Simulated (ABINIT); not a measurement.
**Selenium (P3_121, 3 atoms a cell): G0W0 with and without spin-orbit coupling**

Is the spin-orbit change of the gap of Selenium (P3_121, 3 atoms a cell) the same in DFT and in GW?

Main program and level: ABINIT 10.8.3; PBE and many-body steps on it, plane waves.

**What was measured.**

- Gap 1.68 eV: quasiparticle gap from dI/dV; STS; 78 K; film (ultrathin trigonal Se film on Te film) (“Selenium / Tellurium Two-Dimensional Structures: from Isovalent Se Dopants in Te to Atomically Thin Se Films”, 2023, arxiv:2307.02723).

- Gap 1.95 ± 0.04 eV: optical gap from Tauc plot, consistent with EQE derivative; UV-vis absorption; film (evaporated film annealed at 200 C for 2 min) (“Ultrathin high band gap solar cells with improved efficiencies from the world’s oldest photovoltaic material”, 2017, pmc:5613033).

This is a report of a sequence of runs, with most program output left out.

**1. Set-up**

It takes space group P3_121 (No. 152, trigonal). The conventional cell has a = 4.366 Å, b = 4.366 Å, c = 4.954 Å, α = 90.00°, β = 90.00°, γ = 120.00°. Nearest to Se lie 2 Se at 2.37 Å.

Coordinates:

```cif
data_structure
_symmetry_space_group_name_H-M 'P3_121'
_symmetry_Int_Tables_number 152
_cell_length_a 4.3662
_cell_length_b 4.3662
_cell_length_c 4.9536
_cell_angle_alpha 90.000
_cell_angle_beta 90.000
_cell_angle_gamma 120.000
_cell_volume 81.78
loop_
_atom_site_label
_atom_site_type_symbol
_atom_site_symmetry_multiplicity
_atom_site_Wyckoff_symbol
_atom_site_fract_x
_atom_site_fract_y
_atom_site_fract_z
_atom_site_occupancy
Se1 Se 3 a 0.22540 0.00000 0.33333 1
```

The cell and positions come from the Crystallography Open Database and are kept as given unless a step says otherwise.

**2. Empty states on the mesh, 3×3×2 mesh, 119 bands**

This step: ABINIT 10.8.3; DFT, PBE, plane waves, norm-conserving pseudopotentials.

The sums over transitions need many empty states on a uniform mesh; this step solves for them.

The input, run.abi:

```
acell 3*1.0 Angstrom
rprim 
  4.366199999998 0.000000000000 0.000000000000
  -2.183099999999 3.781240118002 0.000000000000
  0.000000000000 0.000000000000 4.953600000000
ntypat 1
znucl 34
natom 3
typat 1 1 1
xred 
  0.225400000000 0.000000000000 0.333333333333
  0.000000000000 0.225400000000 0.666666666667
  0.774600000000 0.774600000000 -0.000000000000
pp_dirpath "pseudos"
pseudos "Se.upf"
ecut 48
ngkpt 3 3 2
nshiftk 1
shiftk 0 0 0
kptopt 1
chksymbreak 0
iscf -2
irdden 1
istwfk *1
nband 119
nbdbuf 10
tolwfr 1e-09
nstep 60
prtvol 0
indata_prefix "in"
outdata_prefix "out"
tmpdata_prefix "tmp"
```

The run is started by

```bash
> OMP_NUM_THREADS=2 mpirun -n 6 abinit run.abi > log
```

Run time: 20 s. Hardware: 6 MPI ranks of Arm Neoverse V2, shared host; peak memory 0.6 GiB.

This step gave:

- gap: 1.261 eV
- k of the valence top: 0.3333, 0.3333, 0.5
- k of the conduction bottom: 0.3333, 0.3333, 0.5
- least direct gap: 1.261 eV
- k points computed: 6
- lowest point of the top converged band, above the valence top: 45.70 eV

On this mesh the gap is 1.261 eV.

The density comes from a self-consistent run that is not shown.

**3. Screening, 3×3×2 mesh, 109 bands, screening to 119.7 eV**

The RPA dielectric matrix is built and inverted for each q.

This step: RPA screening on PBE, plane waves, norm-conserving pseudopotentials.

Changes to run.abi since step 2:

```diff
@@ -21,10 +21,11 @@
 chksymbreak 0
-iscf -2
-irdden 1
 istwfk *1
-nband 119
-nbdbuf 10
-tolwfr 1e-09
-nstep 60
-prtvol 0
+occopt 1
+irdwfk 1
+optdriver 3
+nband 109
+ecuteps 4.4
+inclvkb 0
+awtr 1
+symchi 1
 indata_prefix "in"
```

The run is started by

```bash
> OMP_NUM_THREADS=1 mpirun -n 16 abinit run.abi > log
```

The job ended after 13 s (16 MPI ranks; peak memory 5.1 GiB; 3.3 min of CPU time).

This step gave:

```
ε∞ with local fields, on this mesh, along the program's q direction : 19.32
the same without local fields                                       : 22.10
plasma frequency                                                    : 34.84 eV
plane waves in the screening matrix                                 : 237
```

Local fields lower ε∞ by 13 %. On a Γ-centred mesh this coarse the value itself is usually too large, while a short band sum pulls it down.

**4. Scalar-relativistic**

The self-energy is evaluated for the states that the input lists, and the levels follow from it, in one-shot runs by the linearised quasiparticle equation.

This step: G0W0 on PBE, plane waves, norm-conserving pseudopotentials.

Changes to run.abi since step 3:

```diff
@@ -24,8 +24,17 @@
 irdwfk 1
-optdriver 3
+optdriver 4
 nband 109
+gwcalctyp 0
+ecutsigx 48
+symsigma 1
+nkptgw 2
+kptgw 
+  0.3333333333 0.3333333333 0.5000000000
+  0.0000000000 0.0000000000 0.0000000000
+bdgw 
+  35 39
+  34 38
 ecuteps 4.4
-inclvkb 0
-awtr 1
-symchi 1
+irdscr 1
+ppmodel 1
 indata_prefix "in"
```

The job ended after 3.8 s (16 MPI ranks; peak memory 2.5 GiB).

This step gave:

```yaml
g0w0_gap_on_the_points_computed: 1.883 eV
starting_gap_on_the_mesh: 1.261 eV
k_of_the_valence_top: 0.3333, 0.3333, 0.5
k_of_the_conduction_bottom: 0.3333, 0.3333, 0.5
z_at_the_valence_top: 0.788
z_at_the_conduction_bottom: 0.792
least_direct_g0w0_gap_on_the_computed_points: 1.883 eV
```

The gap on the mesh goes from 1.26 eV to 1.88 eV, a correction of +0.62 eV.

**5. Empty states on the mesh, 3×3×2 mesh, 238 bands**

This step: DFT, PBE with spin-orbit coupling, plane waves, norm-conserving pseudopotentials.

Changes to run.abi since step 4:

```diff
@@ -16,2 +16,3 @@
 ecut 48
+nspinor 2
 ngkpt 3 3 2
@@ -21,20 +22,10 @@
 chksymbreak 0
+iscf -2
+irdden 1
 istwfk *1
-occopt 1
-irdwfk 1
-optdriver 4
-nband 109
-gwcalctyp 0
-ecutsigx 48
-symsigma 1
-nkptgw 2
-kptgw 
-  0.3333333333 0.3333333333 0.5000000000
-  0.0000000000 0.0000000000 0.0000000000
-bdgw 
-  35 39
-  34 38
-ecuteps 4.4
-irdscr 1
-ppmodel 1
+nband 238
+nbdbuf 20
+tolwfr 1e-09
+nstep 60
+prtvol 0
 indata_prefix "in"
```

The run is started by

```bash
> OMP_NUM_THREADS=2 mpirun -n 6 abinit run.abi > log
```

Elapsed: 2.2 min, on 6 MPI ranks; peak memory 0.9 GiB; 20 min of CPU time.

This step gave:

* gap: 1.137 eV
* k of the valence top: 0.3333, 0.3333, 0.5
* k of the conduction bottom: 0.3333, 0.3333, 0.5
* least direct gap: 1.137 eV
* k points computed: 6
* lowest point of the top converged band, above the valence top: 45.57 eV

On this mesh the gap is 1.137 eV.

The density comes from a self-consistent run that is not shown, made with spin-orbit coupling and fully relativistic files.

**6. Screening, 3×3×2 mesh, 218 bands, screening to 119.7 eV**

This step: RPA screening on PBE with spin-orbit coupling, plane waves, norm-conserving pseudopotentials.

Changes to run.abi since step 5:

```diff
@@ -22,10 +22,11 @@
 chksymbreak 0
-iscf -2
-irdden 1
 istwfk *1
-nband 238
-nbdbuf 20
-tolwfr 1e-09
-nstep 60
-prtvol 0
+occopt 1
+irdwfk 1
+optdriver 3
+nband 218
+ecuteps 4.4
+inclvkb 0
+awtr 1
+symchi 1
 indata_prefix "in"
```

The run is started by

```bash
> OMP_NUM_THREADS=1 mpirun -n 16 abinit run.abi > log
```

It took 2.1 min on 16 MPI ranks; peak memory 17 GiB.

This step gave:

| Quantity | Value |
| --- | --- |
| ε∞ with local fields, on this mesh, along the program's q direction | 19.94 |
| the same without local fields | 22.75 |
| plasma frequency | 34.84 eV |
| plane waves in the screening matrix | 237 |

**7. With spin-orbit coupling**

This step: G0W0 on PBE with spin-orbit coupling, plane waves, norm-conserving pseudopotentials.

Changes to run.abi since step 6:

```diff
@@ -25,8 +25,17 @@
 irdwfk 1
-optdriver 3
+optdriver 4
 nband 218
+gwcalctyp 0
+ecutsigx 48
+symsigma 0
+nkptgw 2
+kptgw 
+  0.3333333333 0.3333333333 0.5000000000
+  0.0000000000 0.0000000000 0.0000000000
+bdgw 
+  69 75
+  69 76
 ecuteps 4.4
-inclvkb 0
-awtr 1
-symchi 1
+irdscr 1
+ppmodel 1
 indata_prefix "in"
```

It took 36 s on 16 MPI ranks; peak memory 5.3 GiB; 9.6 min of CPU time.

This step gave:

- G0W0 gap on the points computed: 1.752 eV
- starting gap on the mesh: 1.137 eV
- k of the valence top: 0.3333, 0.3333, 0.5
- k of the conduction bottom: 0.3333, 0.3333, 0.5
- Z at the valence top: 0.788
- Z at the conduction bottom: 0.792
- least direct G0W0 gap on the computed points: 1.752 eV

Against G0W0 in ABINIT (3×3×2 mesh, 109 bands, screening to 119.7 eV, Godby-Needs plasmon pole), the gap moves by −0.131 eV.

**8. Side by side**

Times are wall times on 16 MPI ranks of Arm Neoverse V2, shared host, good to a factor of about two. A run's time includes the screening step that it read.

| run | mesh | bands | screening cutoff (eV) | DFT gap (eV) | gap on the mesh (eV) | direct (eV) | ε∞ used | time |
| --- | --- | --- | --- | --- | --- | --- | --- | --- |
| scalar-relativistic | 3×3×2 | 109 | 119.7 | 1.261 | 1.883 | 1.883 | 19.32 | 17 s |
| with spin-orbit coupling | 3×3×2 | 218 | 119.7 | 1.137 | 1.752 | 1.752 | 19.94 | 2.7 min |

**9. Outcome**

| Property | Result |
| --- | --- |
| scalar-relativistic | 1.883 eV |
| with spin-orbit coupling | 1.752 eV |
| known limits | not at the basis limit; screening head approximate; no spin-orbit coupling in some runs; coarse k mesh |

What this shows: With spin-orbit coupling: −0.131 eV against scalar-relativistic, −0.124 eV of it in the start. Against experiment, by with spin-orbit coupling: the gap of 1.75 eV lies +0.07 eV from the measured 1.68 eV (electronic, 78 K, 2023); the gap of 1.75 eV lies −0.20 eV from the measured 1.95 ± 0.04 eV (optical, 2017). An exciton line or allowed optical edge lies below the quasiparticle gap by the binding energy; a forbidden edge can push the onset above it. These are gaps on the mesh, at modest bands and cutoff. The calculation has static nuclei and no excitons; a measured gap holds zero-point and thermal motion, which mostly lowers it. Bands and cutoff are finite, so the gap is not at the basis limit. The miss can reach some tenths of an eV and take either sign; the mesh is an error of its own. In the G0W0 runs levels were corrected at 2 k points alone, so a gap called «on the mesh» is the least over those, and an edge elsewhere would be missed. The 3×3×2 mesh is coarse for this cell, which bears on the long-range parts of exchange and screening. The long-wavelength limit of the screening leaves out the non-local commutator, which shifts ε∞.

[Paths, hosts, dates, memory and timing lines, banners, echoed tables and standing remarks are left out of the program output.]

[Logs are printed without paths, hosts, clocks, repeated set-up lines and the standing remarks that a program may print on its own settings, such as how far it seeks lower states.]

[Runs of the session that timed out or met a known fault of the program may be left out.]

[Hosts, paths, dates, database ids (printed as entryN), source tags and the programs' standing remarks are cut or masked in the printed files.]

[G0W0 gaps are taken among the corrected bands and points alone; a level outside them can change the order at an edge.]

[Where the unnamed code stands beside ABINIT at settings called matched, ABINIT's density can come from a denser mesh and the files from another edition; pairs whose starting gaps differed by over 0.03 eV were left out, so agreement reads better than it is.]
